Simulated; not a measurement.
# Angle-resolved view of monolayer T-PbI2, strain -1 %, part 2 of 2

Wanted: the bands by layer, the work function or ionisation potential, and valence spectra of monolayer T-PbI2, strain -1 %. Spin–orbit coupling is left out of the bands unless a step names it.

DFT, PBEsol, plane-wave PAW, scalar-relativistic; PAW set soft_1.

So far, gap on the k-mesh (eV): step 2 (relaxation) 2.49.

### Step 3. Layer-resolved bands, DOS and potential (continued)

Peaks of A(k,E) at the labelled points: for each region the eleven nearest the zero at most, each over 6 % of that point's highest, and the highest may be left out; weight and spread sum the levels within three half widths or 0.3 eV, so near peaks share levels. Peaks of the spectral function, the first 40 of 60 rows:

```
point  weight on  E (eV)  A (1/eV)  weight near the peak  rms spread of levels (eV)
    K      total    -2.6     8.328                     3                      0.115
    K      total   -2.36     4.795                     3                      0.115
    K      total   -1.02     7.979                     2                          0
    K      total   -0.18     4.068                     1                          0
    K      total    3.92     7.968                     2                          0
    K      total    4.62     4.054                     1                          0
    K        top    -2.6     2.137                 0.835                      0.119
    K        top   -2.36     1.517                 0.835                      0.119
    K        top   -1.02     2.635                 0.661                          0
    K        top   -0.18     1.517                 0.374                          0
    K        top    3.92     1.525                 0.382                          0
    K        top    4.62     0.958                 0.237                          0
    K     middle    -2.6     1.643                 0.448                      0.068
    K     middle   -1.02     0.623                 0.155                          0
    K     middle   -0.18     0.392                 0.096                          0
    K     middle    3.92     3.095                 0.781                          0
    K     middle    4.62     0.413                 0.094                          0
    Γ      total    -1.2     4.511                     1                          0
    Γ      total   -0.84     8.864                     4                      0.128
    Γ      total   -0.58     9.269                     5                      0.175
    Γ      total   -0.38     5.369                     3                      0.096
    Γ      total    2.48     4.043                     1                          0
    Γ      total     3.5     7.906                     2                          0
    Γ        top    -1.2     1.342                 0.293                          0
    Γ        top   -0.82     2.959                 1.397                      0.127
    Γ        top   -0.58     3.289                 1.637                      0.165
    Γ        top    -0.4     1.455                  0.97                      0.088
    Γ        top    2.48     0.808                   0.2                          0
    Γ        top     3.5     0.946                 0.238                          0
    Γ     middle    -1.2      0.37                 0.083                          0
    Γ     middle   -0.84     0.667                 0.241                      0.123
    Γ     middle   -0.58     0.502                 0.406                      0.203
    Γ     middle   -0.38     0.725                 0.254                      0.097
    Γ     middle    2.48     0.505                 0.121                          0
    Γ     middle     3.5     3.504                 0.891                          0
    M      total   -3.04      4.03                     1                          0
    M      total   -1.92     4.854                     2                       0.08
    M      total   -1.76     4.883                     2                       0.08
    M      total   -0.98     4.619                     2                      0.127
    M      total    -0.7     6.199                     3                      0.148
```

The DOS has structure finer than the step of the table below, so its rows give means over 1 eV, whole bins alone (the curve runs from -17.7 to 7.49 eV). Peaks (eV: height): total -15.8: 42.5, -11.3: 8.61, -1.0: 9.18, 3.7: 7.25; I 5p -2.2: 3.71, -1.8: 4.04, -1.0: 8.90, -0.2: 3.35; I 5s -11.2: 7.97; Pb 6s -7.2: 3.37, -0.2: 0.534; Pb 6p -2.8: 1.12, -2.2: 1.36, 3.2: 1.58, 3.7: 4.95.

The DOS by E, zero at the valence-band maximum; means over each step; values in states/eV/cell:

```
E (eV)    total     I 5p     I 5s    Pb 6s    Pb 6p    Pb 5d
   -17        0        0        0        0        0        0
   -16     9.99   0.0158   0.0214   1.2e-4  0.00150     9.95
   -15  0.00616        0        0        0        0  0.00616
   -14        0        0        0        0        0        0
   -13        0        0        0        0        0        0
   -12     1.08   0.0108    0.913   0.0900   0.0647   1.0e-3
   -11     2.92  0.00441     2.69   0.0272    0.170   0.0215
   -10        0        0        0        0        0        0
    -9        0        0        0        0        0        0
    -8   0.0111  0.00162   1.7e-4  0.00924        0        0
    -7     1.98    0.284    0.141     1.55   1.0e-3   3.9e-4
    -6  0.00465   7.0e-4   7.5e-4  0.00318        0        0
    -5        0        0        0        0        0        0
    -4        0        0        0        0        0        0
    -3     1.34    0.882   0.0192  0.00118    0.430   6.6e-4
    -2     3.46     2.59   0.0355   0.0151    0.797  0.00195
    -1     5.25     4.95   0.0114   0.0411    0.202   0.0122
     0     1.95     1.67  0.00113    0.252   0.0112  0.00116
     1        0        0        0        0        0        0
     2   0.0300  0.00152  0.00309        0   0.0242        0
     3     1.10    0.193   0.0582   9.3e-5    0.799        0
     4     4.73     1.23   0.0877   2.9e-4     3.07   1.4e-4
     5    0.199   0.0409   2.1e-4   3.3e-5   0.0833        0
     6     2.27  0.00860   3.7e-4   2.7e-4  0.00913        0
```

Simulated valence spectra by photon energy, shown to 13 eV, since a deeper line would dwarf them at some energies; the 100 % can be that line's tail at the edge; this run's widths, added to any smearing of the DOS itself: Gaussian 0.1 eV, Lorentzian 0.2 eV plus 0.08 an eV of depth. Table of intensity by binding energy, zero at the valence-band maximum; values in % of the maximum within 13 eV:

```
binding energy (eV)  21.2 eV  40.8 eV  1486.7 eV  2150 eV  8047.8 eV
               -1.0     2.18     4.94       3.00     3.02       3.01
               -0.5     4.99     7.58       5.93     5.97       6.13
                0.0     37.1     35.4       39.4     39.7       42.5
                0.5     57.1     54.6       58.6     58.8       60.2
                1.0     98.7     93.1       98.7     98.7       98.8
                1.5     46.3     45.7       46.1     46.4       48.2
                2.0     51.2     50.8       50.6     51.2       54.5
                2.5     31.7     33.9       31.7     32.1       34.8
                3.0     18.7     22.4       19.3     19.6       21.3
                3.5     4.78     9.98       6.23     6.32       6.66
                4.0     2.23     8.12       4.00     4.06       4.21
                4.5     1.44     7.95       3.49     3.55       3.72
                5.0     1.14     8.30       3.53     3.61       3.91
                5.5     1.10     9.00       4.03     4.15       4.81
                6.0     1.49     10.2       5.49     5.72       7.39
                6.5     3.29     12.9       10.6     11.2       16.6
                7.0     6.61     17.0       19.0     20.3       32.1
                7.5     4.42     16.3       13.9     14.7       22.3
                8.0     1.57     15.4       7.83     8.15       10.5
                8.5    0.777     16.8       6.87     7.06       8.06
                9.0    0.487     19.1       7.49     7.65       8.40
                9.5    0.347     22.3       9.20     9.40       10.5
               10.0    0.266     26.8       12.7     13.0       15.3
               10.5        -     33.9       20.9     21.5       27.3
               11.0        -     45.7       39.7     41.1       55.8
               11.5        -     55.4       47.7     49.4       67.1
               12.0        -     61.9       34.3     35.3       43.5
               12.5        -     75.9       27.0     27.4       28.2
```

Maxima picked by a test of local sharpness, so broad peaks and shoulders can be missing; peaks within 0.45 eV of a curve's cut are left out. Valence peaks, by row:

```
photon energy (eV)  binding energy (eV)  height (% of the maximum within 13 eV)  main shell  its share (%)
              21.2                7.135                                   6.832        I 5p          51.19
              21.2                1.835                                   54.19        I 5p          88.19
              21.2               0.9853                                     100        I 5p             98
              40.8                15.84                                    1541       Pb 5d          99.98
              40.8                7.185                                   17.55       Pb 5d             65
              40.8                1.835                                   53.17        I 5p          75.81
              40.8               0.9853                                   94.28        I 5p          87.68
              1487                15.84                                   363.7       Pb 5d          99.71
              1487                11.39                                   49.12        I 5s           74.7
              1487                7.085                                   19.48       Pb 6s          55.94
              1487                1.835                                   53.53        I 5p          87.11
              1487               0.9853                                     100        I 5p          95.62
              2150                15.84                                   362.9       Pb 5d           99.7
              2150                11.34                                   50.85        I 5s          75.71
              2150                7.085                                   20.82       Pb 6s          58.29
              2150                1.835                                   54.03        I 5p           86.1
              2150               0.9853                                     100        I 5p          95.39
              8048                15.84                                   264.4       Pb 5d          99.39
              8048                11.34                                   69.84        I 5s          84.78
              8048                7.085                                   33.01       Pb 6s          71.66
              8048                1.835                                   57.22        I 5p          80.32
              8048               0.9853                                     100        I 5p          94.26
              8048               0.2853                                   56.79        I 5p          83.16
```

From the valence-band maximum. Table of planar mean, electrostatic potential by z:

```
z (Å)  planar mean, electrostatic potential (eV)
  0.0                                       6.28
  0.5                                       6.28
  1.0                                       6.28
  1.5                                       6.28
  2.0                                       6.28
  2.5                                       6.28
  3.0                                       6.28
  3.5                                       6.28
  4.0                                       6.28
  4.5                                       6.28
  5.0                                       6.25
  5.5                                       6.16
  6.0                                       5.72
  6.5                                       3.62
  7.0                                      -1.50
  7.5                                      -2.51
  8.0                                      -2.58
  8.5                                     -0.831
  9.0                                      -4.14
  9.5                                      -4.73
 10.0                                      -2.18
 10.5                                      -1.56
 11.0                                      -2.75
 11.5                                      -2.19
 12.0                                       1.41
 12.5                                       5.25
 13.0                                       6.05
 13.5                                       6.23
 14.0                                       6.27
 14.5                                       6.28
 15.0                                       6.28
 15.5                                       6.28
 16.0                                       6.28
 16.5                                       6.28
 17.0                                       6.28
 17.5                                       6.28
 18.0                                       6.28
 18.5                                       6.28
```

Recipe: projected DOS times atomic cross section and asymmetry factor (unpolarised light, 45° from the beam), occupied states only, Fermi edge at 300 K, a Lorentzian width of 0.2 eV growing by 0.08 eV per eV of binding energy, and a resolution of 0.1 eV. Each atom is damped by exp[−depth/(λ cos θ)], θ = 0° from the normal, λ from the universal curve. Curves are cut 10 eV under the photon energy, above any shell that the free atom's threshold puts out of reach, or at the lower edge of the window: 10.2 eV at 21.2 eV, 17.7 eV at 40.8 eV, 17.7 eV at 1486.7 eV, 17.7 eV at 2150 eV and 17.7 eV at 8047.8 eV. Matrix elements of the solid and inelastic losses aren't modelled, nor non-dipole terms, which matter above 3 keV.

Share of each shell in the spectrum's area (%), by photon energy:

```
shell  21.2 eV  40.8 eV  1486.7 eV  2150 eV  8047.8 eV
 I 5s      0.0      0.4        6.8      7.1       12.7
 I 5p     90.6      4.0       15.4     15.3       17.6
Pb 6s      3.0      0.1        1.8      2.0        4.6
Pb 6p      6.4      0.5        0.9      1.0        2.0
Pb 5d      0.0     95.1       75.0     74.5       63.0
```

Cross sections used, in Mb an electron:

```
shell  21.2 eV  40.8 eV  1486.7 eV  2150 eV  8047.8 eV
 I 5s        -    0.050     9.6e-4   4.9e-4     3.8e-5
 I 5p      1.9     0.19     7.5e-4   3.7e-4     1.8e-5
Pb 6s     0.31    0.029     4.9e-4   2.7e-4     2.6e-5
Pb 6p     0.99     0.16     2.8e-4   1.6e-4     1.3e-5
Pb 5d        -      4.5     0.0037   0.0018     6.5e-5
```

Regions along c: top from 10.8 to 15.2 Å, middle from 8.7 to 9.9 Å.

States with weight above 0.08 nearest the zero at K of the zone, within the window kept, -6.7 to 5.7 eV (levels that the program groups as degenerate share a row):

```
E (eV)  weight, total  weight, top  weight, middle
 -2.59           2.00         0.51            0.41
 -2.35           1.00         0.33            0.04
 -1.01           2.00         0.66            0.15
 -0.17           1.00         0.37            0.10
  3.92           2.00         0.38            0.78
  4.62           1.00         0.24            0.09
```

States with weight above 0.08 nearest the zero at Γ of the zone, within the window kept, -6.7 to 5.7 eV (levels that the program groups as degenerate share a row):

```
E (eV)  weight, total  weight, top  weight, middle
 -6.66           1.00         0.14            0.43
 -1.19           1.00         0.29            0.08
 -0.83           2.00         0.67            0.15
 -0.57           2.00         0.73            0.09
 -0.37           1.00         0.24            0.17
  2.49           1.00         0.20            0.12
  3.50           2.00         0.24            0.89
```

States with weight above 0.08 nearest the zero at M of the zone, within the window kept, -6.7 to 5.7 eV (levels that the program groups as degenerate share a row):

```
E (eV)  weight, total  weight, top  weight, middle
 -3.04           1.00         0.27            0.16
 -1.92           1.00         0.28            0.16
 -1.75           1.00         0.28            0.14
 -0.98           1.00         0.34            0.07
 -0.72           1.00         0.38            0.02
 -0.63           1.00         0.30            0.14
  3.24           1.00         0.20            0.20
  4.12           1.00         0.17            0.46
  4.23           1.00         0.25            0.22
  5.53           1.00         0.26            0.21
```

The largest force component on a free atom is 0.030 eV/Å, so the atoms are at rest for these settings too.

### Step 4. Summary of results

```yaml
ionisation_potential: 6.28 eV
electron_affinity_kohn_sham: 3.82 eV
```

The valence top of monolayer T-PbI2, strain -1 % lies 6.28 eV below the vacuum and the lowest empty level 3.82 eV. The gap on the path is indirect, from a point between K and Γ to Γ. At 21.2 eV the valence spectrum has its highest listed peaks within 9.75 eV at 1.0 eV (I 5p) and 1.8 eV (I 5p). At 1486.7 eV the valence spectrum has its highest listed peaks within 13 eV at 1.0 eV (I 5p), 1.8 eV (I 5p) and 11.4 eV (I 5s), and the deeper Pb 5d line at 15.8 eV is higher still (without the spin–orbit splitting that a measurement shows). The shell named is the one with most of the intensity, cross sections included, not always the one with most states there. The strain counts from the parent's lattice, not from this functional's own. Where the k-mesh misses a band edge that the path finds, ionisation potential and affinity are moved to the path's edges (step: bands). Semilocal functionals put filled localised shells such as Pb 5d too near the top of the filled states. Spin–orbit coupling is left out, which matters for the heavy atoms here. The affinity uses the Kohn–Sham gap, which is too small, so the true affinity is lower and the true ionisation potential usually higher.

Wall times of the underlying runs (PbI2, 3 atoms, k-mesh 6×6×1, cutoff 420 eV), all on 4 threads of Intel Xeon at 2.50GHz (Skylake/Cascade Lake), shared host:

| run | level | wall time |
| --- | --- | --- |
| relaxation of atoms | PBEsol+D3(BJ) | 6.8 s |
| SCF, states at listed k-points and DOS | PBEsol | 16 s |

[Logs are printed without paths, hosts, clocks, repeated set-up lines and the standing remarks that a program may print on its own settings, such as how far it seeks lower states.]

[Hosts, paths, dates, database ids (printed as entryN), source tags and the programs' standing remarks are cut or masked in the printed files.]

[Maps of the electrostatic potential energy from the program leave out the sawtooth potential of an applied field or a dipole correction, so their vacuum need not be flat; work functions include it.]
